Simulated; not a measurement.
# TiI3: parallel and opposed starts

Does TiI3 prefer parallel or opposed moments?

Main program and level: unnamed code; PBEsol with U = 3 eV on Ti d; plane-wave spin-polarised DFT, collinear, default PAW files, self-consistent single point.

This is a report of a sequence of runs, with most program output left out.

In doubt: warnings of the run leave room for a lower electronic state (steps 2, 5), so energies may not be the lowest and differences between runs may mislead; couplings from runs with rigid moments are approximate, which bears on exchange couplings and what follows from them.

## 1. Set-up

The structure is monoclinic, space group C2/c (No. 15). Conventional cell: a = 12.834 Å, b = 7.397 Å, c = 6.516 Å, α = 90.00°, β = 90.13°, γ = 90.00°. Nearest to Ti lie 6 I at 2.79 to 2.80 Å. Nearest to I lie 2 Ti at 2.79 to 2.80 Å. Nearest to I lie 2 Ti at 2.80 Å. Farther neighbours and most contacts between anions are not listed.

Coordinates:

```cif
data_structure
_symmetry_space_group_name_H-M 'C2/c'
_symmetry_Int_Tables_number 15
_cell_length_a 12.8342
_cell_length_b 7.3966
_cell_length_c 6.5155
_cell_angle_alpha 90.000
_cell_angle_beta 90.135
_cell_angle_gamma 90.000
_cell_volume 618.52
loop_
_atom_site_label
_atom_site_type_symbol
_atom_site_symmetry_multiplicity
_atom_site_Wyckoff_symbol
_atom_site_fract_x
_atom_site_fract_y
_atom_site_fract_z
_atom_site_occupancy
Ti1 Ti 4 a 0.00000 0.00000 0.00000 1
I1 I 8 f 0.65327 0.65370 0.24926 1
I2 I 4 e 0.00000 0.30773 0.75000 1
```

## 2. Start 1: ferro ++

The first start has every moment pointing the same way.

The input, input.yaml:

```yaml
crystal:
  lattice:
    - [6.4171063658, -3.6983141586, 0.0]
    - [6.4171063658, 3.6983141586, 0.0]
    - [-0.0153299083, 0.0, 6.5155208428]
  atoms:
    - { symbol: Ti, position: [0.0, 0.0, 0.5], spin: 1.0 }
    - { symbol: Ti, position: [0.0, 0.0, 0.0], spin: 1.0 }
    - { symbol: I, position: [0.99956565, 0.30696468, 0.74926406] }
    - { symbol: I, position: [0.69226914, 0.30773086, 0.25] }
    - { symbol: I, position: [0.30696468, 0.99956565, 0.24926406] }
    - { symbol: I, position: [0.69303532, 0.00043435, 0.75073594] }
    - { symbol: I, position: [0.30773086, 0.69226914, 0.75] }
    - { symbol: I, position: [0.00043435, 0.69303532, 0.25073594] }
magnetization:
  spin_polarized: true
kpoints:
  mp_grid: { grid: [6, 6, 6] }
hamiltonian:
  xc: pbesol
  hubbard:
    sites: [{ species: Ti, l: d, u_eff: 3.0 }]
    projectors: ortho-atomic
scf:
  occupations: { method: fermi_dirac, width: 0.02 }
checkpoint:
  write: ground.run
  compress: false
  write_wavefunctions: false
  write_every: 100000
```

Launch:

```bash
dft run input.yaml --threads 4 --pin off --max-ram 8192MiB --backend cpu --events-out ev --progress --plain --runs-dir out
```

Run time: 8 min. Hardware: 4 threads of Arm Neoverse V2, shared host; peak memory 7 GiB; 32 min of CPU time.

Site moment by atom:

```csv
atom,site moment (μB)
Ti1,0.938
Ti2,0.938
I3,-0.023
I4,-0.029
I5,-0.023
I6,-0.023
I7,-0.029
I8,-0.023
```

The run ends ferromagnetic, with moments up to 0.938 μB.

## 3. Start 2: antiferro +−

Opposed moments come next; the k mesh has the same density, so that energies compare.

To compare like with like, the orbital state of the lowest run so far is carried over.

The input, input.yaml:

```yaml
crystal:
  lattice:
    - [6.4171063658, -3.6983141586, 0.0]
    - [6.4171063658, 3.6983141586, 0.0]
    - [-0.0153299083, 0.0, 6.5155208428]
  atoms:
    - { symbol: Ti, position: [0.0, 0.0, 0.5], spin: 1.0 }
    - { symbol: Ti, position: [0.0, 0.0, 0.0], spin: -1.0 }
    - { symbol: I, position: [0.99956565, 0.30696468, 0.74926406] }
    - { symbol: I, position: [0.69226914, 0.30773086, 0.25] }
    - { symbol: I, position: [0.30696468, 0.99956565, 0.24926406] }
    - { symbol: I, position: [0.69303532, 0.00043435, 0.75073594] }
    - { symbol: I, position: [0.30773086, 0.69226914, 0.75] }
    - { symbol: I, position: [0.00043435, 0.69303532, 0.25073594] }
magnetization:
  spin_polarized: true
kpoints:
  mp_grid: { grid: [6, 6, 6] }
hamiltonian:
  xc: pbesol
  hubbard:
    occupation_matrices:
      a0_more:
        matrix:
          - [0.646, -0.0671, -0.2451, -0.3038, -0.0839]
          - [-0.0671, 0.2229, 0.0252, 0.0346, -0.0861]
          - [-0.2451, 0.0252, 0.4015, 0.0505, 0.0474]
          - [-0.3038, 0.0346, 0.0505, 0.3891, 0.0583]
          - [-0.0839, -0.0861, 0.0474, 0.0583, 0.2009]
      a0_less:
        matrix:
          - [0.081, -0.0009, 0.0055, 0.0091, 0.0036]
          - [-0.0009, 0.1874, -0.0023, -0.0016, -0.0822]
          - [0.0055, -0.0023, 0.1974, -0.0944, -0.0023]
          - [0.0091, -0.0016, -0.0944, 0.1473, -0.0001]
          - [0.0036, -0.0822, -0.0023, -0.0001, 0.1468]
      a1_more:
        matrix:
          - [0.646, -0.0671, 0.2451, -0.3038, 0.0839]
          - [-0.0671, 0.2229, -0.0252, 0.0346, 0.0861]
          - [0.2451, -0.0252, 0.4015, -0.0505, 0.0474]
          - [-0.3038, 0.0346, -0.0505, 0.3891, -0.0583]
          - [0.0839, 0.0861, 0.0474, -0.0583, 0.2009]
      a1_less:
        matrix:
          - [0.081, -0.0009, -0.0055, 0.0091, -0.0036]
          - [-0.0009, 0.1874, 0.0023, -0.0016, 0.0822]
          - [-0.0055, 0.0023, 0.1974, 0.0944, -0.0023]
          - [0.0091, -0.0016, 0.0944, 0.1473, 0.0001]
          - [-0.0036, 0.0822, -0.0023, 0.0001, 0.1468]
    sites:
      - { site: 0, l: d, u_eff: 3.0, starting_ns: [{ spin: up, occupation_matrix: a0_more }, { spin: down, occupation_matrix: a0_less }] }
      - { site: 1, l: d, u_eff: 3.0, starting_ns: [{ spin: up, occupation_matrix: a1_less }, { spin: down, occupation_matrix: a1_more }] }
    projectors: ortho-atomic
scf:
  occupations: { method: fermi_dirac, width: 0.02 }
  lower_state_search: "off"
checkpoint:
  write: ground.run
  compress: false
  write_wavefunctions: false
  write_every: 100000
```

Run time: 3.4 min. Hardware: 4 threads; peak memory 3.9 GiB.

Site moment by atom:

```csv
atom,site moment (μB)
Ti1,0.876
Ti2,-0.876
I3,0.000
I4,0.000
I5,0.000
I6,0.000
I7,0.000
I8,0.000
```

The program warns that the typed orbital occupations were not kept in this run.

The run ends antiferromagnetic, with moments up to 0.876 μB, 23.9 meV an atom below the first run in free energy.

## 4. Order 3, typed as antiferro q=(0,0,1/2) +−+−

Wavevectors q are in fractions of the reciprocal vectors of the first cell as typed.

To compare like with like, the orbital state of the lowest run so far is carried over.

This order needs a doubled cell of 16 atoms.

The input, input.yaml:

```yaml
crystal:
  lattice:
    - [6.4171063658, -3.6983141586, 0.0]
    - [6.4171063658, 3.6983141586, 0.0]
    - [-0.0306598166, 0.0, 13.0310416856]
  atoms:
    - { symbol: Ti, position: [0.0, 0.0, 0.25], spin: 1.0 }
    - { symbol: Ti, position: [0.0, 0.0, 0.75], spin: -1.0 }
    - { symbol: Ti, position: [0.0, 0.0, 0.0], spin: 1.0 }
    - { symbol: Ti, position: [0.0, 0.0, 0.5], spin: -1.0 }
    - { symbol: I, position: [0.99956565, 0.30696468, 0.37463203] }
    - { symbol: I, position: [0.99956565, 0.30696468, 0.87463203] }
    - { symbol: I, position: [0.69226914, 0.30773086, 0.125] }
    - { symbol: I, position: [0.69226914, 0.30773086, 0.625] }
    - { symbol: I, position: [0.30696468, 0.99956565, 0.12463203] }
    - { symbol: I, position: [0.30696468, 0.99956565, 0.62463203] }
    - { symbol: I, position: [0.69303532, 0.00043435, 0.37536797] }
    - { symbol: I, position: [0.69303532, 0.00043435, 0.87536797] }
    - { symbol: I, position: [0.30773086, 0.69226914, 0.375] }
    - { symbol: I, position: [0.30773086, 0.69226914, 0.875] }
    - { symbol: I, position: [0.00043435, 0.69303532, 0.12536797] }
    - { symbol: I, position: [0.00043435, 0.69303532, 0.62536797] }
magnetization:
  spin_polarized: true
kpoints:
  mp_grid: { grid: [6, 6, 3] }
hamiltonian:
  xc: pbesol
  hubbard:
    occupation_matrices:
      a0_more:
        matrix:
          - [0.9585, 0.0106, 0.0003, -0.0006, 0.0151]
          - [0.0106, 0.2244, 0.0017, -0.0013, -0.1115]
          - [0.0003, 0.0017, 0.2241, -0.1112, -0.0013]
          - [-0.0006, -0.0013, -0.1112, 0.2052, -0.0001]
          - [0.0151, -0.1115, -0.0013, -0.0001, 0.2054]
      a0_less:
        matrix:
          - [0.1012, 0.0002, 0.0, 0.0, -0.001]
          - [0.0002, 0.1913, 0.0013, -0.001, -0.0906]
          - [0.0, 0.0013, 0.191, -0.0901, -0.001]
          - [0.0, -0.001, -0.0901, 0.1591, 0.0]
          - [-0.001, -0.0906, -0.001, 0.0, 0.1591]
      a1_more:
        matrix:
          - [0.9585, 0.0105, -0.0002, -0.0006, -0.0151]
          - [0.0105, 0.2244, -0.0017, -0.0013, 0.1115]
          - [-0.0002, -0.0017, 0.2241, 0.1112, -0.0013]
          - [-0.0006, -0.0013, 0.1112, 0.2052, 0.0001]
          - [-0.0151, 0.1115, -0.0013, 0.0001, 0.2054]
      a1_less:
        matrix:
          - [0.1012, 0.0002, 0.0, 0.0, 0.001]
          - [0.0002, 0.1913, -0.0013, -0.001, 0.0906]
          - [0.0, -0.0013, 0.191, 0.0901, -0.001]
          - [0.0, -0.001, 0.0901, 0.1591, 0.0]
          - [0.001, 0.0906, -0.001, 0.0, 0.1591]
    sites:
      - { site: 0, l: d, u_eff: 3.0, starting_ns: [{ spin: up, occupation_matrix: a0_more }, { spin: down, occupation_matrix: a0_less }] }
      - { site: 1, l: d, u_eff: 3.0, starting_ns: [{ spin: up, occupation_matrix: a0_less }, { spin: down, occupation_matrix: a0_more }] }
      - { site: 2, l: d, u_eff: 3.0, starting_ns: [{ spin: up, occupation_matrix: a1_more }, { spin: down, occupation_matrix: a1_less }] }
      - { site: 3, l: d, u_eff: 3.0, starting_ns: [{ spin: up, occupation_matrix: a1_less }, { spin: down, occupation_matrix: a1_more }] }
    projectors: ortho-atomic
scf:
  occupations: { method: fermi_dirac, width: 0.02 }
  lower_state_search: "off"
checkpoint:
  write: ground.run
  compress: false
  write_wavefunctions: false
  write_every: 100000
```

Elapsed: 5 min, on 4 threads; peak memory 6.8 GiB.

Residual by cycle:

cycle, log10 residual and a bar from the least value:
```
        1        2.4 ##############################
        3        0.7 ########################
        4       -0.4 ####################
        6       -1.2 ################
        7       -2.3 #############
        9       -3.6 ########
       10       -4.5 ####
       12       -5.6 
       13       -5.6 
       15       -5.6 
       16       -5.6 
       18       -5.7
```

The run was cut off at its time limit.

After 18 cycles the residual stands at 2.1e-6.

The program's message: “Error: SIGTERM received: cancelled by the caller after 18 completed SCF iterations”

## 5. Run 4 (ferro ++)

The density is converged from the given moments; the state reached depends on that start.

The same order again, its shells started from the orbital state of the lowest run.

The input, input.yaml:

```yaml
crystal:
  lattice:
    - [6.4171063658, -3.6983141586, 0.0]
    - [6.4171063658, 3.6983141586, 0.0]
    - [-0.0153299083, 0.0, 6.5155208428]
  atoms:
    - { symbol: Ti, position: [0.0, 0.0, 0.5], spin: 1.0 }
    - { symbol: Ti, position: [0.0, 0.0, 0.0], spin: 1.0 }
    - { symbol: I, position: [0.99956565, 0.30696468, 0.74926406] }
    - { symbol: I, position: [0.69226914, 0.30773086, 0.25] }
    - { symbol: I, position: [0.30696468, 0.99956565, 0.24926406] }
    - { symbol: I, position: [0.69303532, 0.00043435, 0.75073594] }
    - { symbol: I, position: [0.30773086, 0.69226914, 0.75] }
    - { symbol: I, position: [0.00043435, 0.69303532, 0.25073594] }
magnetization:
  spin_polarized: true
kpoints:
  mp_grid: { grid: [6, 6, 6] }
hamiltonian:
  xc: pbesol
  hubbard:
    occupation_matrices:
      a0_more:
        matrix:
          - [0.9585, 0.0106, 0.0003, -0.0006, 0.0151]
          - [0.0106, 0.2244, 0.0017, -0.0013, -0.1115]
          - [0.0003, 0.0017, 0.2241, -0.1112, -0.0013]
          - [-0.0006, -0.0013, -0.1112, 0.2052, -0.0001]
          - [0.0151, -0.1115, -0.0013, -0.0001, 0.2054]
      a0_less:
        matrix:
          - [0.1012, 0.0002, 0.0, 0.0, -0.001]
          - [0.0002, 0.1913, 0.0013, -0.001, -0.0906]
          - [0.0, 0.0013, 0.191, -0.0901, -0.001]
          - [0.0, -0.001, -0.0901, 0.1591, 0.0]
          - [-0.001, -0.0906, -0.001, 0.0, 0.1591]
      a1_more:
        matrix:
          - [0.9585, 0.0105, -0.0002, -0.0006, -0.0151]
          - [0.0105, 0.2244, -0.0017, -0.0013, 0.1115]
          - [-0.0002, -0.0017, 0.2241, 0.1112, -0.0013]
          - [-0.0006, -0.0013, 0.1112, 0.2052, 0.0001]
          - [-0.0151, 0.1115, -0.0013, 0.0001, 0.2054]
      a1_less:
        matrix:
          - [0.1012, 0.0002, 0.0, 0.0, 0.001]
          - [0.0002, 0.1913, -0.0013, -0.001, 0.0906]
          - [0.0, -0.0013, 0.191, 0.0901, -0.001]
          - [0.0, -0.001, 0.0901, 0.1591, 0.0]
          - [0.001, 0.0906, -0.001, 0.0, 0.1591]
    sites:
      - { site: 0, l: d, u_eff: 3.0, starting_ns: [{ spin: up, occupation_matrix: a0_more }, { spin: down, occupation_matrix: a0_less }] }
      - { site: 1, l: d, u_eff: 3.0, starting_ns: [{ spin: up, occupation_matrix: a1_more }, { spin: down, occupation_matrix: a1_less }] }
    projectors: ortho-atomic
scf:
  occupations: { method: fermi_dirac, width: 0.02 }
  lower_state_search: "off"
checkpoint:
  write: ground.run
  compress: false
  write_wavefunctions: false
  write_every: 100000
```

Wall time 2.9 min (4 threads); peak memory 3.9 GiB; 11 min of CPU time.

The run ends ferromagnetic, with moments up to 0.930 μB, 8.02 meV an atom above the first run in free energy.

It lies 8.02 meV an atom above the earlier run of this order.

## 6. The states side by side

Lowest of the starts tried; no proof of the ground state. Ranking, by row:

```csv
typed order,final state,order kept,energy over the lowest (meV an atom),energy (meV a magnetic atom),largest moment (μB),net moment (μB a cell),atoms
antiferro +-,antiferromagnetic,yes,0,0,0.876,0,8
ferro ++,ferromagnetic,yes,23.9,95.59,0.938,2,8
```

## 7. Results

```yaml
lowest_state_found: antiferromagnetic (typed antiferro +−)
largest_site_moment_in_that_state: 0.876 μB
net_moment_a_cell_in_that_state: 0 μB
next_state: ferromagnetic, 95.6 meV a magnetic atom higher
```

**Reading.** Of the runs that finished, the antiferromagnetic state from the start «antiferro +−» lies lowest, with moments up to 0.876 μB, 96 meV a magnetic atom below the next, a ferromagnetic state. A coupling run on the lowest state with moments reads a negative rotation (-1.3 meV a cell at q = (0.33, -0.33, 0.00) of its cell, a point of a coarse mesh), so another order, collinear or not, may lie lower; for orders in the ranking the self-consistent energies outweigh this reading. Some runs did not keep the orbital occupations they were started from; how far that moves their energies was not tested. Not in the ranking, since the run did not finish: «antiferro q=(0,0,1/2) +−+−».

What this leaves open: Only 2 distinct end states were reached, which is no proof of the ground state: further patterns and wavevectors are not in the ranking. The cell is a computed entry of a database, at its computed volume; whether it is the phase that this substance takes at low temperature was not checked, so the results belong to this structure alone. The program's own search for lower states was off in the run that this rests on.

[Logs and program files are shortened in this print: banners, set-up blocks, solver, clock and traceback lines can be left out without a mark of their own.]

[Logs are printed without paths, hosts, clocks, repeated set-up lines and the standing remarks that a program may print on its own settings, such as how far it seeks lower states.]

[Hosts, paths, dates, database ids (printed as entryN), source tags and the programs' standing remarks are cut or masked in the printed files.]

[Where a cell is said to come from a database of computed structures, the database is the Materials Project.]
